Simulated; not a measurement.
# K_Al in SrAl2S4 (Cccm), charge −2

Aim: the structure, spin and electronic states of K_Al in SrAl2S4 (Cccm) with charge −2. The model is a cell of 56 host atoms with 1 Al taken out and 1 K put in.

Method: plane-wave PAW DFT, PBEsol and LDA; relaxation and single points of a defect supercell at fixed charge in a uniform background.

## 1. The structure

The cell holds 56 atoms: 8 Sr, 15 Al, 1 K and 32 S. Cell: a = 14.695 Å, b = 11.978 Å, c = 11.937 Å, α = 75.8°, β = 52.2°, γ = 52.0°. It derives from SrAl2S4 (space group Cccm). Nearest the centre at fractional (0.619, 0.381, 0.620): K12 at 0.00 Å, S31 at 2.25 Å, S54 at 2.27 Å, S48 at 2.27 Å, S28 at 2.29 Å, Al14 at 2.95 Å, Al15 at 2.98 Å, S26 at 3.71 Å. The cell carries charge −2.

Screening for the image-charge correction: ε∞ = (5.15, 4.65, 4.64), ε0 = (9.32, 8.46, 7.92), from a response run on this crystal (DFPT, PBEsol) at that run's own cell.

The cell's shortest repeat is 11.8 Å.

## 2. Relaxing the atoms, PBEsol

Random displacements of about 0.05 Å break the site symmetry at the start, so that the relaxation can reach a distorted minimum if there is one. Forces are taken at one point at (¼, ¼, ¼). The cell holds 2 electrons more than the neutral one, with a uniform background that keeps it neutral on the whole.

Contents of qm2.relax/input.yaml:

```yaml
crystal:
  lattice:
    - [0.0, 10.36681709, 10.41477452]
    - [5.91708563, 0.0, 10.41477452]
    - [5.91708563, 10.36681709, 0.0]
  atoms:
    - { symbol: Sr, position: [0.375, 0.875, 0.125] }
    - { symbol: Sr, position: [0.375, 0.875, 0.625] }
    - { symbol: Sr, position: [0.875, 0.375, 0.125] }
    - { symbol: Sr, position: [0.875, 0.375, 0.625] }
    - { symbol: Sr, position: [0.125, 0.625, 0.375] }
    - { symbol: Sr, position: [0.125, 0.625, 0.875] }
    - { symbol: Sr, position: [0.625, 0.125, 0.375] }
    - { symbol: Sr, position: [0.625, 0.125, 0.875] }
    - { symbol: Al, position: [0.11860939, 0.88139061, 0.11981368] }
    - { symbol: Al, position: [0.11860939, 0.88139061, 0.61981368] }
    - { symbol: Al, position: [0.61860939, 0.38139061, 0.11981368] }
    - { symbol: Al, position: [0.61860939, 0.38139061, 0.61981368] }
    - { symbol: Al, position: [0.38139061, 0.61860939, 0.38018632] }
    - { symbol: Al, position: [0.38139061, 0.61860939, 0.88018632] }
    - { symbol: Al, position: [0.88139061, 0.11860939, 0.38018632] }
    - { symbol: Al, position: [0.88139061, 0.11860939, 0.88018632] }
    - { symbol: Al, position: [0.36981368, 0.13018632, 0.36860939] }
    - { symbol: Al, position: [0.36981368, 0.13018632, 0.86860939] }
    - { symbol: Al, position: [0.86981368, 0.63018632, 0.36860939] }
    - { symbol: Al, position: [0.86981368, 0.63018632, 0.86860939] }
    - { symbol: Al, position: [0.13018632, 0.36981368, 0.13139061] }
    - { symbol: Al, position: [0.13018632, 0.36981368, 0.63139061] }
    - { symbol: Al, position: [0.63018632, 0.86981368, 0.13139061] }
    - { symbol: Al, position: [0.63018632, 0.86981368, 0.63139061] }
    - { symbol: S, position: [0.32363615, 0.67636385, 0.09106717] }
    - { symbol: S, position: [0.32363615, 0.67636385, 0.59106717] }
    - { symbol: S, position: [0.82363615, 0.17636385, 0.09106717] }
    - { symbol: S, position: [0.82363615, 0.17636385, 0.59106717] }
    - { symbol: S, position: [0.17636385, 0.82363615, 0.40893283] }
    - { symbol: S, position: [0.17636385, 0.82363615, 0.90893283] }
    - { symbol: S, position: [0.67636385, 0.32363615, 0.40893283] }
    - { symbol: S, position: [0.67636385, 0.32363615, 0.90893283] }
    - { symbol: S, position: [0.34106717, 0.15893283, 0.07363615] }
    - { symbol: S, position: [0.34106717, 0.15893283, 0.57363615] }
    - { symbol: S, position: [0.84106717, 0.65893283, 0.07363615] }
    - { symbol: S, position: [0.84106717, 0.65893283, 0.57363615] }
    - { symbol: S, position: [0.15893283, 0.34106717, 0.42636385] }
    - { symbol: S, position: [0.15893283, 0.34106717, 0.92636385] }
    - { symbol: S, position: [0.65893283, 0.84106717, 0.42636385] }
    - { symbol: S, position: [0.65893283, 0.84106717, 0.92636385] }
    - { symbol: S, position: [0.41743096, 0.91743096, 0.33256904] }
    - { symbol: S, position: [0.41743096, 0.91743096, 0.83256904] }
    - { symbol: S, position: [0.91743096, 0.41743096, 0.33256904] }
    - { symbol: S, position: [0.91743096, 0.41743096, 0.83256904] }
    - { symbol: S, position: [0.08256904, 0.08256904, 0.16743096] }
    - { symbol: S, position: [0.08256904, 0.08256904, 0.66743096] }
    - { symbol: S, position: [0.58256904, 0.58256904, 0.16743096] }
    - { symbol: S, position: [0.58256904, 0.58256904, 0.66743096] }
    - { symbol: S, position: [0.08256904, 0.58256904, 0.16743096] }
    - { symbol: S, position: [0.08256904, 0.58256904, 0.66743096] }
    - { symbol: S, position: [0.58256904, 0.08256904, 0.16743096] }
    - { symbol: S, position: [0.58256904, 0.08256904, 0.66743096] }
    - { symbol: S, position: [0.41743096, 0.41743096, 0.33256904] }
    - { symbol: S, position: [0.41743096, 0.41743096, 0.83256904] }
    - { symbol: S, position: [0.91743096, 0.91743096, 0.33256904] }
    - { symbol: S, position: [0.91743096, 0.91743096, 0.83256904] }
  supercell: [1, 1, 1]
  defects: [{ substitution: { at: 11, symbol: K } }]
total_charge: -2
basis:
  ecutwfc: 420
  xc_grid: 2
hamiltonian:
  xc: pbesol
kpoints:
  mp_grid: { grid: [1, 1, 1], shift: [0.25, 0.25, 0.25] }
scf:
  occupations: { method: fixed }
  max_iter: 60
output:
  forces: true
  charged_corrections: { epsilon: [5.15, 4.65, 4.64], static_epsilon: [9.32, 8.46, 7.92] }
relax:
  f_tol: 0.02
  max_steps: 80
  random_displacement: { amplitude: 0.05, seed: 8575 }
checkpoint:
  write: "../qm2.relax.run"
  compress: false
  write_wavefunctions: true
  write_every: 100000
```

Run with:

```sh
$ dft run input.yaml --threads 4 --pin off --max-ram 7536MiB --backend cpu --events-out ev --progress --plain --runs-dir out
```

Numbers of over 12 decimals in the logs are rounded to 6 here.

The program printed:

```text
[... repeated set-up lines and file paths are left out, and long positions are rounded to six places ...]
Engine: dft, aarch64-unknown-linux-gnu
Pseudopotentials: kind: paw
Pseudopotential: Sr, paw, valence charge 10, recommended cutoff 420 eV (normal), Sr.paw
Pseudopotential: Al, paw, valence charge 3, recommended cutoff 420 eV (normal), Al.paw
Pseudopotential: K, paw, valence charge 9, recommended cutoff 420 eV (normal), K.paw
Pseudopotential: S, paw, valence charge 6, recommended cutoff 420 eV (normal), S.paw
Functional definition: PBEsol
  exchange = pbesol_x
  correlation = pbesol_c
Crystal: 56 atoms, lattice volume = 1277.713 Å³
Basis set: ecut = 420 eV, 24919 PW (Γ), exchange–correlation on 200×162×160 points (8 copies of the dense FFT grid, shifted against one another)
Bands: 220, of which v1, the nominal top of the filled ones, is band 164 counted from 1 (163 counted from 0)
Symmetry: 1 space group operations
k-points: 1
Non-local potential: Sr, projectors of the file, l = 0: 3, l = 1: 2, l = 2: 2
Non-local potential: Al, projectors of the file, l = 0: 2, l = 1: 2, l = 2: 1
Non-local potential: K, projectors of the file, l = 0: 3, l = 1: 2, l = 2: 2
Non-local potential: S, projectors of the file, l = 0: 2, l = 1: 2, l = 2: 2
PAW form: soft (Blöchl's): semilocal exchange-correlation on the pseudo side does not see the compensation charge
PAW frozen core: Sr, regenerated for the run's functional, and the local potential with it (the file was generated under x = pbe(κ = 0.804, μ = 0.219515), c = pbe(β = 0.066725))
PAW frozen core: Al, regenerated for the run's functional, and the local potential with it (the file was generated under x = pbe(κ = 0.804, μ = 0.219515), c = pbe(β = 0.066725))
PAW frozen core: K, regenerated for the run's functional, and the local potential with it (the file was generated under x = pbe(κ = 0.804, μ = 0.219515), c = pbe(β = 0.066725))
PAW frozen core: S, regenerated for the run's functional, and the local potential with it (the file was generated under x = pbe(κ = 0.804, μ = 0.219515), c = pbe(β = 0.066725))
PAW one-centre angular grid: Sr, 110 points (default); XC on 64 Gauss nodes
PAW one-centre angular grid: Al, 110 points (default); XC on 64 Gauss nodes
PAW one-centre angular grid: K, 110 points (default); XC on 64 Gauss nodes
PAW one-centre angular grid: S, 110 points (default); XC on 64 Gauss nodes
Initial density: superposition of atomic densities (neutral atoms scaled as one to the charged cell's electrons: chi_scale 0, normalization atom), corrected by the library's trained network
Initial wavefunctions: pseudopotential atomic-orbital guess
Functional: x = pbesol(κ = 0.804, μ = 0.123457), c = pbesol(β = 0.046)
SCF iter   1: F=—  HF=-65700.722788 eV  |F-HF|=—  |Δ(HF+E_count)|=         —  Δρ=6.57e-3  dr2=9.69e-1  ethr=1.77e-3  ⟨swp⟩=8.0  Hψ=816  notcnv=0  defer=52
preconditioner: auto → Resta (q_TF=auto, 2.175 Å⁻¹)  ε∞=3.5  [insulator: Δε(μ)=2.574 eV  Ē_g=11.519 eV  n_scr=192 (ndim 8)  ℏωp=18.3 eV  f_vac=0.037  ε∞_Penn≈3.5]
SCF iter   2: F=—  HF=-65700.451193 eV  |F-HF|=—  |Δ(HF+E_count)|=   2.72e-1  Δρ=2.68e-3  dr2=1.58e-1  ethr=2.95e-4  ⟨swp⟩=3.0  Hψ=305  notcnv=0  defer=54
SCF iter   3: F=—  HF=-65700.404697 eV  |F-HF|=—  |Δ(HF+E_count)|=   4.65e-2  Δρ=7.46e-4  dr2=1.17e-2  ethr=4.83e-5  ⟨swp⟩=3.0  Hψ=333  notcnv=0  defer=54
SCF iter   4: F=—  HF=-65700.404945 eV  |F-HF|=—  |Δ(HF+E_count)|=   2.47e-4  Δρ=1.96e-4  dr2=8.18e-4  ethr=3.55e-6  ⟨swp⟩=3.0  Hψ=277  notcnv=0  defer=54
SCF iter   5: F=—  HF=-65700.406588 eV  |F-HF|=—  |Δ(HF+E_count)|=   1.64e-3  Δρ=6.43e-5  dr2=1.18e-4  ethr=2.49e-7  ⟨swp⟩=2.0  Hψ=349  notcnv=0  defer=54
SCF iter   6: F=—  HF=-65700.406719 eV  |F-HF|=—  |Δ(HF+E_count)|=   1.31e-4  Δρ=2.62e-5  dr2=2.58e-5  ethr=3.58e-8  ⟨swp⟩=2.0  Hψ=274  notcnv=0  defer=54
SCF iter   7: F=-65700.406766 eV  HF=-65700.406761 eV  |F-HF|=4.29e-6  |Δ(HF+E_count)|=   4.26e-5  Δρ=8.23e-6  dr2=2.29e-6  ethr=3.05e-9  ⟨swp⟩=5.0  Hψ=716  notcnv=0
SCF 1 converged in 7 iterations: F = -65700.406766 eV  dr2 = 2.29e-6
  greatest PAW one-centre occupation: 0.989 electrons in one spin orbital (limit 2), on the K atom at site 11 (counted from 0), in its partial waves of l = 0
relax step   1: F+E_penalty+E_count = -65700.40676569 eV  Δ(F+E_penalty+E_count) = +0.000e0 eV  max|allowed force component| = 4.741e0 eV/Å  Δτ_max = 0.0000 Å  (7 SCF iters, dr2 threshold 1.00e-5 eV, accepted)
[... the SCF cycles and remarks between the steps are left out from here to the last step ...]
relax step   2: F+E_penalty+E_count = -65703.98451299 eV  Δ(F+E_penalty+E_count) = -3.578e0 eV  max|allowed force component| = 2.441e0 eV/Å  Δτ_max = 0.1950 Å  (5 SCF iters, dr2 threshold 1.00e-4 eV, accepted)
relax step   3: F+E_penalty+E_count = -65705.60934320 eV  Δ(F+E_penalty+E_count) = -1.625e0 eV  max|allowed force component| = 8.327e-1 eV/Å  Δτ_max = 0.1948 Å  (5 SCF iters, dr2 threshold 1.00e-4 eV, accepted)
relax step   4: F+E_penalty+E_count = -65706.12747473 eV  Δ(F+E_penalty+E_count) = -5.181e-1 eV  max|allowed force component| = 3.674e-1 eV/Å  Δτ_max = 0.1987 Å  (6 SCF iters, dr2 threshold 8.07e-5 eV, accepted)
relax step   5: F+E_penalty+E_count = -65706.25077507 eV  Δ(F+E_penalty+E_count) = -1.233e-1 eV  max|allowed force component| = 2.714e-1 eV/Å  Δτ_max = 0.2000 Å  (5 SCF iters, dr2 threshold 1.57e-5 eV, accepted)
relax step   6: F+E_penalty+E_count = -65706.31480109 eV  Δ(F+E_penalty+E_count) = -6.403e-2 eV  max|allowed force component| = 8.682e-2 eV/Å  Δτ_max = 0.1957 Å  (5 SCF iters, dr2 threshold 1.43e-5 eV, accepted)
relax step   7: F+E_penalty+E_count = -65706.32515120 eV  Δ(F+E_penalty+E_count) = -1.035e-2 eV  max|allowed force component| = 1.270e-1 eV/Å  Δτ_max = 0.1781 Å  (7 SCF iters, dr2 threshold 7.72e-7 eV, accepted)
relax step   8: F+E_penalty+E_count = -65706.33283776 eV  Δ(F+E_penalty+E_count) = -7.687e-3 eV  max|allowed force component| = 4.243e-2 eV/Å  Δτ_max = 0.0502 Å  (5 SCF iters, dr2 threshold 1.65e-6 eV, accepted)
relax step   9: F+E_penalty+E_count = -65706.33350853 eV  Δ(F+E_penalty+E_count) = -6.708e-4 eV  max|allowed force component| = 4.808e-2 eV/Å  Δτ_max = 0.0124 Å  (6 SCF iters, accepted)
SCF iter   1: F=—  HF=-65706.333201 eV  |F-HF|=—  |Δ(HF+E_count)|=         —  Δρ=2.11e-4  dr2=7.12e-4  ethr=1.65e-6  ⟨swp⟩=6.0  Hψ=448  notcnv=0  defer=54
SCF iter   2: F=—  HF=-65706.333035 eV  |F-HF|=—  |Δ(HF+E_count)|=   1.65e-4  Δρ=9.99e-5  dr2=1.24e-4  ethr=2.17e-7  ⟨swp⟩=3.0  Hψ=368  notcnv=0  defer=54
SCF iter   3: F=—  HF=-65706.332999 eV  |F-HF|=—  |Δ(HF+E_count)|=   3.66e-5  Δρ=2.36e-5  dr2=5.84e-6  ethr=3.79e-8  ⟨swp⟩=2.0  Hψ=324  notcnv=0  defer=52
SCF iter   4: F=—  HF=-65706.334097 eV  |F-HF|=—  |Δ(HF+E_count)|=   1.10e-3  Δρ=3.93e-6  dr2=3.04e-7  ethr=1.78e-9  ⟨swp⟩=2.0  Hψ=329  notcnv=0  defer=51
SCF iter   5: F=-65706.334098 eV  HF=-65706.334098 eV  |F-HF|=6.89e-8  |Δ(HF+E_count)|=   2.35e-7  Δρ=1.35e-6  dr2=3.89e-8  ethr=3.05e-11  ⟨swp⟩=5.0  Hψ=717  notcnv=0
SCF 10 converged in 5 iterations: F = -65706.334098 eV  dr2 = 3.89e-8
relax step  10: F+E_penalty+E_count = -65706.33409760 eV  Δ(F+E_penalty+E_count) = -5.891e-4 eV  max|allowed force component| = 1.413e-2 eV/Å  Δτ_max = 0.0093 Å  (5 SCF iters, accepted)
NSCF: frozen V_eff on 1 k-points
the band table was solved once a step of the walk had ended and its energy, with any forces and stress, was formed, with the checks that follow a solve (1202 applications of the Hamiltonian). They found nothing against the state; [...]
SCF converged after 5 iterations
Free energy (F): -65706.334098 eV
Harris-Foulkes:  -65706.334098 eV  (|F-HF|=6.89e-8)
Internal energy: -65706.334098 eV  (E = F + TS)
E sigma→0 (E₀):  -65706.334098 eV
Fermi energy:    5.262440 eV
--- Per-component energies (eV) ---
  E_band       = -1027.914954
  E_kinetic    = 6051.401346
  E_local      = -10806.759389  (includes V_loc(G=0)·N_el)
  E_nonlocal   = 2711.515188
  E_hartree    = 3171.647180
  E_xc         = -5218.811200
  E_vxc        = -4747.711094  (∫ρ·V_xc dr)
  E_paw        = -47436.402660  (= ΣΔE_a)
  E_vpaw       = -579.655246  (= ΣTr[D̂ρ^β])
  E_aug_tail   = -0.000002  (compensation charges beyond the density's cutoff)
  E_ewald      = -14182.376688
  E_core_change = 3.452128  (= ΣΔE_core)
  E_smearing   = -0.000000  (= −TS)
  E_closure    = -0.000000  (closes the sum)
  E_deformation_potential = -24.809904  (in the stress; not in F)
  Σ components = -65706.334098   (vs F -65706.334098, Δ=0.00e0)
--- Forces (eV/Å), atoms counted from 1 ---
  atom   1  Sr    -0.00001310     0.00061709    -0.00121261
  atom   2  Sr    -0.00109382     0.00319390    -0.00298022
  [... 1 atom left out ...]
  atom   4  Sr     0.00082308    -0.00119657    -0.00285928
  [... 3 atoms left out ...]
  atom   8  Sr     0.00075062     0.00024820     0.00217939
  [... 3 atoms left out ...]
  atom  12  K      0.01412950     0.00369152    -0.00159566
  [... 1 atom left out ...]
  atom  14  Al    -0.00326889    -0.00680744     0.00059287
  atom  15  Al     0.00172966     0.00119224     0.00002950
  [... 10 atoms left out ...]
  atom  26  S     -0.00187687     0.00329108     0.00010232
  [... 1 atom left out ...]
  atom  28  S      0.00464984     0.00252358    -0.00019779
  [... 2 atoms left out ...]
  atom  31  S      0.00250474     0.00659625     0.00114272
  [... 16 atoms left out ...]
  atom  48  S     -0.00169451    -0.00136315     0.00448240
  [... 5 atoms left out ...]
  atom  54  S     -0.00230654     0.00039560    -0.00283027
  [... 2 atoms left out ...]
  max |Σ_I F_I| component: 1.50e-5 eV/Å
--- Charged-cell corrections in eV (Makov–Payne, q = -2.000 e, ε = [9.320, 8.460, 7.920]) ---
  F (periodic)     = -65706.334098  (uncorrected; the corrections below are reported, never added to it)
  E_corr1          = +0.892876  (monopole, q²α_M/2ε̄L, of the cell on which ε is isotropic)
  F Makov-Payne    = -65705.441222  (F + E_corr1; no measured alignment; for a localised charge, not one spread in a band: unchecked)
  no potential alignment in this run, which stands beside a crystal: run the host's input off dft write-host-input, and read the two finished runs by dft place-levels (neither reads a slab, a wire or a sheet, whose cell leaves a vacuum)
--- Band table (eV) ---
  k-point 0: bands = ["-29.0875", "-29.0801", "-29.0718", "-29.0713", [... 212 left out ...] "10.7744", "10.8119", "10.8358", "10.8666"]
--- Relaxed structure (10 steps of the walk, 10 accepted, 0 SCFs on fresh bases) ---
  F+E_penalty+E_count = -65706.33409760 eV   max|allowed force component| = 1.413e-2 eV/Å
  atoms:
    - { symbol: Sr, position: [0.378480, 0.873757, 0.122791] }
    - { symbol: Sr, position: [0.370165, 0.875523, 0.640332] }
    [... 1 atom left out ...]
    - { symbol: Sr, position: [0.860979, 0.377052, 0.625141] }
    [... 3 atoms left out ...]
    - { symbol: Sr, position: [0.623184, 0.138610, 0.863606] }
    [... 3 atoms left out ...]
    - { symbol: K, position: [0.568862, 0.426684, 0.604189] }
    [... 1 atom left out ...]
    - { symbol: Al, position: [0.385471, 0.614518, 0.893289] }
    - { symbol: Al, position: [0.884904, 0.116078, 0.382929] }
    [... 10 atoms left out ...]
    - { symbol: S, position: [0.321192, 0.678496, 0.591851] }
    [... 1 atom left out ...]
    - { symbol: S, position: [0.840579, 0.159398, 0.585730] }
    [... 2 atoms left out ...]
    - { symbol: S, position: [0.720209, 0.280876, 0.345920] }
    [... 16 atoms left out ...]
    - { symbol: S, position: [0.567751, 0.618040, 0.704183] }
    [... 5 atoms left out ...]
    - { symbol: S, position: [0.379175, 0.432710, 0.896240] }
    [... 2 atoms left out ...]
```

Run time: 99 s. Hardware: 4 threads of Arm Neoverse V1, shared host; peak memory 1.9 GiB; 6.3 min of CPU time.

Relaxation path:

```csv
step,energy less that of the first step (eV),largest force component (eV/Å)
1,0.0000,4.7415
2,-3.5777,2.4409
3,-5.2026,0.8327
4,-5.7207,0.3674
5,-5.8440,0.2714
6,-5.9080,0.0868
7,-5.9184,0.1270
8,-5.9261,0.0424
9,-5.9267,0.0481
10,-5.9273,0.0141
```

The atoms that moved most (Å, from the sites as typed, ahead of the random displacement, the mean shift of all atoms taken out):

```csv
atom,dx,dy,dz,length
K12,0.173,-0.680,-0.046,0.703
S31,-0.628,-0.201,0.012,0.660
S54,0.465,0.261,-0.239,0.584
S48,0.425,0.225,0.216,0.527
S27,-0.283,-0.090,0.001,0.297
S49,0.198,-0.037,-0.076,0.216
Al16,-0.114,-0.181,0.003,0.214
S42,0.191,-0.036,0.073,0.207
```

The largest force component ends at 0.0141 eV/Å, within the tolerance of 0.02 eV/Å. The energy fell by 5.93 eV, counted from the randomly displaced start.

Neighbours of K12 at the end:

```csv
atom,distance (Å)
S31,2.636
S54,2.810
S48,2.819
Al14,3.028
S26,3.046
S28,3.123
Al15,3.297
S52,3.870
```

(Continued in part 2 of 2.)

[Logs are printed without paths, hosts, clocks, repeated set-up lines and the standing remarks that a program may print on its own settings, such as how far it seeks lower states.]

[Hosts, paths, dates, database ids (printed as entryN), source tags and the programs' standing remarks are cut or masked in the printed files.]

[A defect's name tells the site on which it was built; relaxed atoms can leave that site.]

[For some hosts the program warned that the k-mesh of the response run may be too coarse for force constants and the static dielectric constant; such warnings are not shown here.]
